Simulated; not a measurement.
# SiC (P6_3mc): the host for defect calculations

Aim: the runs on the perfect crystal SiC (P6_3mc) that a defect calculation needs first.

Program: an electronic-structure code. Level of theory: plane-wave PAW DFT, PBE; relaxation of the host's cell and atoms, in the first sound run; inputs show where later runs differ. Results are calculated unless marked as measured.

**1. The starting structure**

Symmetry: P6_3mc, No. 186, hexagonal system. Conventional cell: a = 3.078 Å, b = 3.078 Å, c = 10.076 Å, α = 90.00°, β = 90.00°, γ = 120.00°. Si has 4 C at 1.88 to 1.89 Å nearest. Nearest to Si lie 4 C at 1.89 Å. Nearest to C lie 4 Si at 1.89 Å. C has 4 Si at 1.88 to 1.89 Å nearest. Farther neighbours are not listed.

**2. Host cell relaxation**

Cell and atoms are relaxed together, until forces and stress fall under their thresholds.

File cell/input.yaml:

```yaml
crystal:
  lattice:
    - [3.0780679, 0.0, 0.0]
    - [-1.539034, 2.665685, 0.0]
    - [0.0, 0.0, 10.0759466]
  atoms:
    - { symbol: Si, position: [0.0, 0.0, 0.4998397] }
    - { symbol: Si, position: [0.33333333, 0.66666667, 0.2499116] }
    - { symbol: Si, position: [0.66666667, 0.33333333, 0.7499116] }
    - { symbol: Si, position: [0.0, 0.0, 0.9998397] }
    - { symbol: C, position: [0.0, 0.0, 0.1873034] }
    - { symbol: C, position: [0.0, 0.0, 0.6873034] }
    - { symbol: C, position: [0.33333333, 0.66666667, 0.4379453] }
    - { symbol: C, position: [0.66666667, 0.33333333, 0.9379453] }
basis:
  ecutwfc: 420
  xc_grid: 2
hamiltonian:
  xc: pbe
kpoints:
  mp_grid: { grid: [10, 10, 3] }
scf:
  occupations: { method: fixed }
  max_iter: 100
relax:
  f_tol: 0.005
  max_steps: 60
  cell: {}
output:
  forces: true
  stress: true
checkpoint:
  write: "../cell.run"
  compress: false
  write_wavefunctions: false
  write_every: 100000
```

On the command line:

```sh
$ dft run input.yaml --threads 12 --pin off --max-ram 56524MiB --backend cuda --events-out ev --progress --plain --runs-dir out
```

Numbers of over 12 decimals in the logs are rounded to 6 here.

What it wrote:

```text
Engine: dft, aarch64-unknown-linux-gnu
[...]
Pseudopotential: Si, paw, valence charge 4, recommended cutoff 420 eV (normal), Si.paw
Pseudopotential: C, paw, valence charge 4, recommended cutoff 420 eV (normal), C.paw
Functional definition: PBE
[...]
Crystal: 8 atoms, lattice volume = 82.675 Å³
Basis set: ecut = 420 eV, 1605 PW (Γ), exchange–correlation on 48×48×144 points (8 copies of the dense FFT grid, shifted against one another)
Bands: 24, of which v1, the nominal top of the filled ones, is band 16 counted from 1 (15 counted from 0)
[...]
Space group: P63mc (ITA 186), of the structure as read, at distance tolerance 4.4e-5 Å
k-points: 28 of 300 (time reversal used)
[...]
Functional: x = pbe(κ = 0.804, μ = 0.219515), c = pbe(β = 0.066725)
[...]
SCF 6 converged in 5 iterations: F = -3548.646105 eV  dr2 = 2.13e-11
[...]
relax step   6: F+E_penalty+E_count = -3548.64610540 eV  Δ(F+E_penalty+E_count) = -5.467e-5 eV  max|allowed force component| = 2.617e-4 eV/Å  Δτ_max = 0.0000 Å  P = +0.002 GPa  Ω = 83.982 Å³  stress o [...]
basis re-selected at this cell: Δ(F+E_penalty+E_count) = -5.467e-5 eV, ΔP = +0.001 GPa vs the last step (what re-selecting the basis moved, of the pressure what is left beyond the Pulay correction tha [...]
SCF converged after 5 iterations
Free energy (F): -3548.646105 eV
[...]
Fermi energy:    9.363283 eV
--- Per-component energies (eV) ---
[...]
--- Forces (eV/Å), atoms counted from 1 ---
[...]
--- Stress (GPa, compression-positive) ---
        0.000574      -0.000000      -0.000000
        0.000000       0.000574      -0.000000
       -0.000000      -0.000000       0.005047
  P = ⅓ Tr σ = 0.0021 GPa (0.021 kbar)
--- Band table (eV; the first three rows and the last of 28) ---
[...]
--- Relaxed structure (4 steps of the walk, 4 accepted, 2 SCFs on fresh bases) ---
[...]
```

Run time: 3.5 s. Hardware: 1 × NVIDIA GB200 with 12 threads of Arm Neoverse V2, shared host; peak memory 1.2 GiB; 4.6 s of CPU time.

Step by step:

```
step  energy less that of the first step (eV)  largest force component (eV/Å)  pressure (GPa)  volume (Å³)
   1                                   0.0000                          0.0027            3.45        82.67
   2                                  -0.0096                          0.0018            1.57        83.37
   3                                  -0.0114                          0.0007            0.03        83.95
   4                                  -0.0138                          0.0005            0.08        83.95
   5                                  -0.0138                          0.0003            0.00        83.98
  6*                                  -0.0138                          0.0003            0.00        83.98
```

Relaxation steps marked * repeat the geometry before them on a plane-wave basis chosen anew for their cell, so energy and pressure can jump there. The log counts 2 steps on a newly chosen plane-wave basis, not all of them marked here; energy and pressure can jump at such steps.

```
conventional cell, symmetrised  before   after  change
                         a (Å)   3.078   3.094  +0.5 %
                         b (Å)   3.078   3.094  +0.5 %
                         c (Å)  10.076  10.129  +0.5 %
              volume (Å³/atom)   10.33   10.50  +1.6 %
```

This step gave:

```yaml
pressure: 0.002065 GPa
```

The relaxation ends with a largest force component of 2.6e-4 eV/Å and a pressure of 0.00 GPa.

**3. Dielectric tensors of the host**

The response to a uniform electric field gives the electronic dielectric tensor.

This step: plane-wave PAW DFPT, PBE; dielectric tensors, Born charges and zone-centre modes of the host.

File eps/input.yaml:

```yaml
crystal:
  lattice:
    - [3.094137651, 2.9e-08, 0.0]
    - [-1.5470688506, 2.6796017941, 0.0]
    - [0.0, 0.0, 10.1291987102]
  atoms:
    - { symbol: Si, position: [0.0, 0.0, 0.4998485844] }
    - { symbol: Si, position: [0.3333333333, 0.6666666667, 0.249903809] }
    - { symbol: Si, position: [0.6666666667, 0.3333333333, 0.749903809] }
    - { symbol: Si, position: [0.0, 0.0, 0.9998485844] }
    - { symbol: C, position: [0.0, 0.0, 0.1873033778] }
    - { symbol: C, position: [0.0, 0.0, 0.6873033778] }
    - { symbol: C, position: [0.3333333333, 0.6666666667, 0.4379442288] }
    - { symbol: C, position: [0.6666666667, 0.3333333333, 0.9379442288] }
basis:
  ecutwfc: 420
hamiltonian:
  xc: pbe
kpoints:
  mp_grid: { grid: [9, 9, 3] }
scf:
  occupations: { method: fixed }
  max_iter: 100
phonons:
  method: dfpt
  dielectric: true
  rigid_motions: translations
```

What it wrote:

```text
[...]
Crystal: 8 atoms, lattice volume = 83.982 Å³
Basis set: ecut = 420 eV, 1629 PW (Γ), exchange–correlation on 48×48×144 points (8 copies of the dense FFT grid, shifted against one another)
Bands: 24, of which v1, the nominal top of the filled ones, is band 16 counted from 1 (15 counted from 0)
[...]
k-points: 70 of 243 (irreducible under 2 space group operations, time reversal used)
[...]
SCF iter   1: F=—  HF=-3548.646085 eV  |F-HF|=—  |Δ(HF+E_count)|=         —  Δρ=2.73e-3  dr2=6.76e-3  ethr=1.77e-3  ⟨swp⟩=4.3  Hψ=7747  notcnv=0  defer=397
[...]
SCF iter   2: F=—  HF=-3548.645514 eV  |F-HF|=—  |Δ(HF+E_count)|=   5.71e-4  Δρ=9.79e-4  dr2=4.81e-4  ethr=2.11e-5  ⟨swp⟩=2.4  Hψ=3456  notcnv=0  defer=420
[...]
SCF iter   9: F=-3548.645648 eV  HF=-3548.645648 eV  |F-HF|=4.09e-12  |Δ(HF+E_count)|=  7.79e-10  Δρ=5.91e-8  dr2=1.81e-12  ethr=1.00e-12  ⟨swp⟩=12.9  Hψ=11307  notcnv=0
SCF 1 converged in 9 iterations: F = -3548.645648 eV  dr2 = 1.81e-12
[...]
Bands: 17, of which v1, the nominal top of the filled ones, is band 16 counted from 1 (15 counted from 0)
k-points: 60 of 400 (irreducible under 4 space group operations, time reversal used)
[...]
SCF iter   1: F=—  HF=-3548.631705 eV  |F-HF|=—  |Δ(HF+E_count)|=         —  Δρ=1.91e-4  dr2=8.17e-6  ethr=1.00e-1
[...]
SCF 1 converged in 3 iterations: F = -3548.631712 eV  dr2 = 7.96e-8
[...]
SCF converged after 9 iterations
[...]
```

It took 8.6 s on 1 × NVIDIA GB200 with 12 threads; peak memory 2.2 GiB.

In the SCF lines HF is the Harris–Foulkes energy and dr2 the Hartree energy of the density residual, in eV; the loop may stop once dr2 is under the threshold and the program's other checks hold. Hψ counts applications of the Hamiltonian.

Electronic dielectric tensor:

```
7.02 0.00 0.00
0.00 7.02 0.00
0.00 0.00 7.32
```

Static dielectric tensor:

```
10.34  0.00  0.00
 0.00 10.34  0.00
 0.00  0.00 11.03
```

The principal values of the electronic dielectric tensor are 7.02, 7.02 and 7.32. The principal values of the static dielectric tensor are 10.34, 10.34 and 11.03.

**4. Primitive cell on a dense mesh**

A dense mesh gives the host's converged energy, against which the supercell's sampling is tested.

This step: plane-wave PAW DFT, PBE; single point of the host's primitive cell on a dense mesh.

dense/input.yaml, as its differences from eps/input.yaml of step 3:

```diff
@@ -16,2 +16,3 @@
   ecutwfc: 420
+  xc_grid: 2
 hamiltonian:
@@ -19,9 +20,5 @@
 kpoints:
-  mp_grid: { grid: [9, 9, 3] }
+  mp_grid: { grid: [10, 10, 3] }
 scf:
-  occupations: { method: fixed }
-  max_iter: 100
-phonons:
-  method: dfpt
-  dielectric: true
-  rigid_motions: translations
+  occupations: { method: fermi_dirac, width: 0.01 }
+  max_iter: 80
```

What it wrote:

```text
[...]
Crystal: 8 atoms, lattice volume = 83.982 Å³
Basis set: ecut = 420 eV, 1629 PW (Γ), exchange–correlation on 48×48×144 points (8 copies of the dense FFT grid, shifted against one another)
Bands: 24, of which v1, the nominal top of the filled ones, is band 16 counted from 1 (15 counted from 0)
[...]
k-points: 28 of 300 (time reversal used)
[...]
SCF iter   2: F=—  HF=-3548.645816 eV  |F-HF|=—  |Δ(HF+E_count)|=   6.43e-4  Δρ=7.59e-4  dr2=2.47e-4  ethr=2.19e-5  ⟨swp⟩=2.4  Hψ=1404  notcnv=0  defer=112
[...]
automatic band count: iteration 3 solves 20 bands in place of 24: the levels show a gap, and the empty bands left out lie too high to hold charge; the band table lists the bands solved (type scf.n_ext [...]
[...]
SCF iter   5: F=—  HF=-3548.646105 eV  |F-HF|=—  |Δ(HF+E_count)|=   6.35e-7  Δρ=1.59e-5  dr2=1.54e-7  ethr=1.90e-8  ⟨swp⟩=2.0  Hψ=889  notcnv=0
SCF iter   6: F=-3548.646105 eV  HF=-3548.646105 eV  |F-HF|=9.58e-9  |Δ(HF+E_count)|=   2.27e-7  Δρ=3.39e-6  dr2=5.81e-9  ethr=3.13e-10  ⟨swp⟩=2.0  Hψ=1120  notcnv=0
SCF 1 converged in 6 iterations: F = -3548.646105 eV  dr2 = 5.81e-9
[...]
SCF converged after 6 iterations
Free energy (F): -3548.646105 eV
[...]
Fermi energy:    10.473434 eV
[...]
```

Elapsed: 2 s, on 1 × NVIDIA GB200 with 12 threads; peak memory 1.1 GiB.

**5. Self-consistent run**

This step: plane-wave PAW DFT, PBE; single point of the defect-free supercell, a test of its k-points.

System of this step: SiC (P6_3mc). The cell holds 256 atoms: 128 Si and 128 C. Cell: a = 12.377 Å, b = 12.377 Å, c = 20.258 Å, α = 90.0°, β = 90.0°, γ = 120.0°.

File pristine.sampling/input.yaml:

```yaml
crystal:
  lattice:
    - [12.3765506039, 1.161e-07, 0.0]
    - [-6.1882754025, 10.7184071762, 0.0]
    - [0.0, 0.0, 20.2583974203]
  atoms:
    - { symbol: Si, position: [0.0, 0.0, 0.2499242922] }
    - { symbol: Si, position: [0.0833333333, 0.1666666667, 0.1249519045] }
    - { symbol: Si, position: [0.1666666667, 0.0833333333, 0.3749519045] }
    - { symbol: Si, position: [0.0, 0.0, 0.4999242922] }
    - { symbol: C, position: [0.0, 0.0, 0.0936516889] }
    - { symbol: C, position: [0.0, 0.0, 0.3436516889] }
    - { symbol: C, position: [0.0833333333, 0.1666666667, 0.2189721144] }
    - { symbol: C, position: [0.1666666667, 0.0833333333, 0.4689721144] }
    - { symbol: Si, position: [0.0, 0.0, 0.7499242922] }
    - { symbol: Si, position: [0.0833333333, 0.1666666667, 0.6249519045] }
    - { symbol: Si, position: [0.1666666667, 0.0833333333, 0.8749519045] }
    - { symbol: Si, position: [0.0, 0.0, 0.9999242922] }
    - { symbol: C, position: [0.0, 0.0, 0.5936516889] }
    - { symbol: C, position: [0.0, 0.0, 0.8436516889] }
    - { symbol: C, position: [0.0833333333, 0.1666666667, 0.7189721144] }
    - { symbol: C, position: [0.1666666667, 0.0833333333, 0.9689721144] }
    - { symbol: Si, position: [0.0, 0.25, 0.2499242922] }
    - { symbol: Si, position: [0.0833333333, 0.4166666667, 0.1249519045] }
    - { symbol: Si, position: [0.1666666667, 0.3333333333, 0.3749519045] }
    - { symbol: Si, position: [0.0, 0.25, 0.4999242922] }
    - { symbol: C, position: [0.0, 0.25, 0.0936516889] }
    - { symbol: C, position: [0.0, 0.25, 0.3436516889] }
    - { symbol: C, position: [0.0833333333, 0.4166666667, 0.2189721144] }
    - { symbol: C, position: [0.1666666667, 0.3333333333, 0.4689721144] }
    - { symbol: Si, position: [0.0, 0.25, 0.7499242922] }
    - { symbol: Si, position: [0.0833333333, 0.4166666667, 0.6249519045] }
    - { symbol: Si, position: [0.1666666667, 0.3333333333, 0.8749519045] }
    - { symbol: Si, position: [0.0, 0.25, 0.9999242922] }
    - { symbol: C, position: [0.0, 0.25, 0.5936516889] }
    - { symbol: C, position: [0.0, 0.25, 0.8436516889] }
[... 220 atom lines left out ...]
    - { symbol: Si, position: [0.9166666667, 0.8333333333, 0.8749519045] }
    - { symbol: Si, position: [0.75, 0.75, 0.9999242922] }
    - { symbol: C, position: [0.75, 0.75, 0.5936516889] }
    - { symbol: C, position: [0.75, 0.75, 0.8436516889] }
    - { symbol: C, position: [0.8333333333, 0.9166666667, 0.7189721144] }
    - { symbol: C, position: [0.9166666667, 0.8333333333, 0.9689721144] }
basis:
  ecutwfc: 420
  xc_grid: 2
hamiltonian:
  xc: pbe
kpoints:
  mp_grid: { grid: [1, 1, 1] }
scf:
  occupations: { method: fermi_dirac, width: 0.01 }
  max_iter: 80
```

What it wrote:

```text
[...]
Crystal: 256 atoms, lattice volume = 2687.416 Å³
Basis set: ecut = 420 eV, 52633 PW (Γ), exchange–correlation on 180×180×288 points (8 copies of the dense FFT grid, shifted against one another)
Bands: 768, of which v1, the nominal top of the filled ones, is band 512 counted from 1 (511 counted from 0)
[...]
k-points: 1
[...]
SCF iter   2: F=—  HF=-113548.462342 eV  |F-HF|=—  |Δ(HF+E_count)|=   2.53e-2  Δρ=1.15e-3  dr2=1.62e-2  ethr=5.02e-6  ⟨swp⟩=2.0  Hψ=1310  notcnv=0  defer=250
[...]
SCF iter   5: F=—  HF=-113548.472246 eV  |F-HF|=—  |Δ(HF+E_count)|=   1.46e-5  Δρ=8.82e-6  dr2=2.92e-6  ethr=4.89e-9  ⟨swp⟩=2.0  Hψ=900  notcnv=0  defer=75
SCF iter   6: F=-113548.472247 eV  HF=-113548.472246 eV  |F-HF|=2.87e-8  |Δ(HF+E_count)|=   5.33e-7  Δρ=2.05e-6  dr2=1.11e-7  ethr=9.77e-11  ⟨swp⟩=3.0  Hψ=1551  notcnv=0
SCF 1 converged in 6 iterations: F = -113548.472247 eV  dr2 = 1.11e-7
[...]
SCF converged after 6 iterations
Free energy (F): -113548.472247 eV
[...]
Fermi energy:    10.493429 eV
[...]
```

Wall time 2.5 s (1 × NVIDIA GB200 with 12 threads); peak memory 1.5 GiB; 4.1 s of CPU time.

Numbers from this step:

* energy over dense mesh: 0.03204 eV/atom

**6. Defect free supercell relaxed from its symmetric sites**

This cell, the one that will hold the defects, is built from the relaxed host. Its coarser k-points can move the atoms a little, so it is relaxed from the symmetric sites, as the reference for the test of stability.

This step: plane-wave PAW DFT, PBE; relaxation of the defect-free supercell from its symmetric sites.

pristine.symmetric/input.yaml, as its differences from pristine.sampling/input.yaml of step 5:

```diff
@@ -53 +53,12 @@
   max_iter: 80
+output:
+  forces: true
+relax:
+  f_tol: 0.01
+  max_steps: 60
+  escape_saddle: false
+checkpoint:
+  write: "../pristine.symmetric.run"
+  compress: false
+  write_wavefunctions: false
+  write_every: 100000
```

What it wrote:

```text
[...]
Crystal: 256 atoms, lattice volume = 2687.416 Å³
Basis set: ecut = 420 eV, 52633 PW (Γ), exchange–correlation on 180×180×288 points (8 copies of the dense FFT grid, shifted against one another)
Bands: 768, of which v1, the nominal top of the filled ones, is band 512 counted from 1 (511 counted from 0)
[...]
k-points: 1
[...]
SCF 1 converged in 6 iterations: F = -113548.472247 eV  dr2 = 1.10e-7
[...]
relax step   1: F+E_penalty+E_count = -113548.47224653 eV  Δ(F+E_penalty+E_count) = +0.000e0 eV  max|allowed force component| = 4.032e-2 eV/Å  Δτ_max = 0.0000 Å  (6 SCF iters, dr2 threshold 2.50e-6 eV [...]
[...]
SCF iter   1: F=—  HF=-113548.474521 eV  |F-HF|=—  |Δ(HF+E_count)|=         —  Δρ=1.59e-4  dr2=6.03e-4  ethr=6.33e-7  ⟨swp⟩=2.0  Hψ=1375  notcnv=0  defer=250
[...]
SCF iter   2: F=—  HF=-113548.474716 eV  |F-HF|=—  |Δ(HF+E_count)|=   1.95e-4  Δρ=7.77e-5  dr2=1.46e-4  ethr=5.89e-8  ⟨swp⟩=1.0  Hψ=884  notcnv=0  defer=250
[...]
SCF 3 converged in 6 iterations: F = -113548.476791 eV  dr2 = 3.39e-10
relax step   3: F+E_penalty+E_count = -113548.47679078 eV  Δ(F+E_penalty+E_count) = -1.828e-3 eV  max|allowed force component| = 1.885e-3 eV/Å  Δτ_max = 0.0007 Å  (6 SCF iters, accepted)
SCF converged after 6 iterations
[...]
```

It took 5 s on 1 × NVIDIA GB200 with 12 threads; peak memory 1.6 GiB.

No atom moved by 0.005 Å in the relaxation.

**7. Defect free supercell relaxed from displaced atoms**

This step: plane-wave PAW DFT, PBE; relaxation of the defect-free supercell from random displacements, a test of the host's stability.

pristine.rattled/input.yaml, as its differences from pristine.symmetric/input.yaml of step 6:

```diff
@@ -57,6 +57,6 @@
   f_tol: 0.01
-  max_steps: 60
-  escape_saddle: false
+  max_steps: 120
+  random_displacement: { amplitude: 0.08, seed: 9996 }
 checkpoint:
-  write: "../pristine.symmetric.run"
+  write: "../pristine.rattled.run"
   compress: false
```

What it wrote:

```text
[...]
Crystal: 256 atoms, lattice volume = 2687.416 Å³
Basis set: ecut = 420 eV, 52633 PW (Γ), exchange–correlation on 180×180×288 points (8 copies of the dense FFT grid, shifted against one another)
Bands: 768, of which v1, the nominal top of the filled ones, is band 512 counted from 1 (511 counted from 0)
[...]
k-points: 1
[...]
SCF 1 converged in 6 iterations: F = -113527.913331 eV  dr2 = 1.32e-6
[...]
relax step   1: F+E_penalty+E_count = -113527.91333124 eV  Δ(F+E_penalty+E_count) = +0.000e0 eV  max|allowed force component| = 4.150e0 eV/Å  Δτ_max = 0.0000 Å  (6 SCF iters, dr2 threshold 2.50e-6 eV, [...]
[...]
SCF iter   1: F=—  HF=-113549.695457 eV  |F-HF|=—  |Δ(HF+E_count)|=         —  Δρ=1.04e-2  dr2=3.54e0  ethr=2.10e-3  ⟨swp⟩=4.0  Hψ=1739  notcnv=0  defer=250
[...]
SCF iter   6: F=-113548.474816 eV  HF=-113548.474817 eV  |F-HF|=6.08e-7  |Δ(HF+E_count)|=   3.01e-6  Δρ=5.50e-6  dr2=1.42e-6  ethr=2.68e-9  ⟨swp⟩=1.0  Hψ=1802  notcnv=0
[...]
SCF 5 converged in 6 iterations: F = -113548.476795 eV  dr2 = 4.69e-9
[...]
relax step   5: F+E_penalty+E_count = -113548.47679544 eV  Δ(F+E_penalty+E_count) = -1.978e-3 eV  max|allowed force component| = 1.652e-3 eV/Å  Δτ_max = 0.0024 Å  (6 SCF iters, accepted)
SCF converged after 6 iterations
[...]
```

The job ended after 8.9 s (1 × NVIDIA GB200 with 12 threads; peak memory 1.7 GiB; 19 s of CPU time).

The steps of the relaxation:

```
step  energy less that of the first step (eV)  largest force component (eV/Å)
   1                                   0.0000                          4.1499
   2                                 -15.4882                          2.0411
   3                                 -20.5615                          0.0355
   4                                 -20.5615                          0.0355
   5                                 -20.5635                          0.0017
```

The relaxation ends 80 meV an atom lower than the displaced start, with a largest force component of 0.0017 eV/Å.

**8. Summary of results**

```yaml
primitive_cell_vectors_lengths: 3.094, 3.094, 10.129 Å
electronic_dielectric_constant: principal values (7.02, 7.02, 7.32)
static_dielectric_constant: principal values (10.34, 10.34, 11.03)
gap_on_the_k_mesh_of_the_response_run_pbe: 2.33 eV
supercell_relaxed_in_its_symmetry_less_the_displaced_and_relaxed_one: 0.000 eV
energy_an_atom_at_the_zone_centre_alone_less_that_on_the_dense_mesh: 0.032 eV
```

**Reading.** Step 7: The energy fell by 20.563 eV from the randomly displaced start; the atoms end within 0.005 Å of the sites as typed, once the mean shift is taken out. The displaced cell ends within 0.01 eV of the symmetric one relaxed in its symmetry, so no lower structure shows in this supercell. The k-mesh can miss the band edges, so this gap is an upper bound at this level. All at zero temperature.

[Logs are printed without paths, hosts, clocks, repeated set-up lines and the standing remarks that a program may print on its own settings, such as how far it seeks lower states.]

[Hosts, paths, dates, database ids (printed as entryN), source tags and the programs' standing remarks are cut or masked in the printed files.]

[Runs of the host that timed out are not shown.]

[For some hosts the program warned that the k-mesh of the response run may be too coarse for force constants and the static dielectric constant; such warnings are not always shown.]
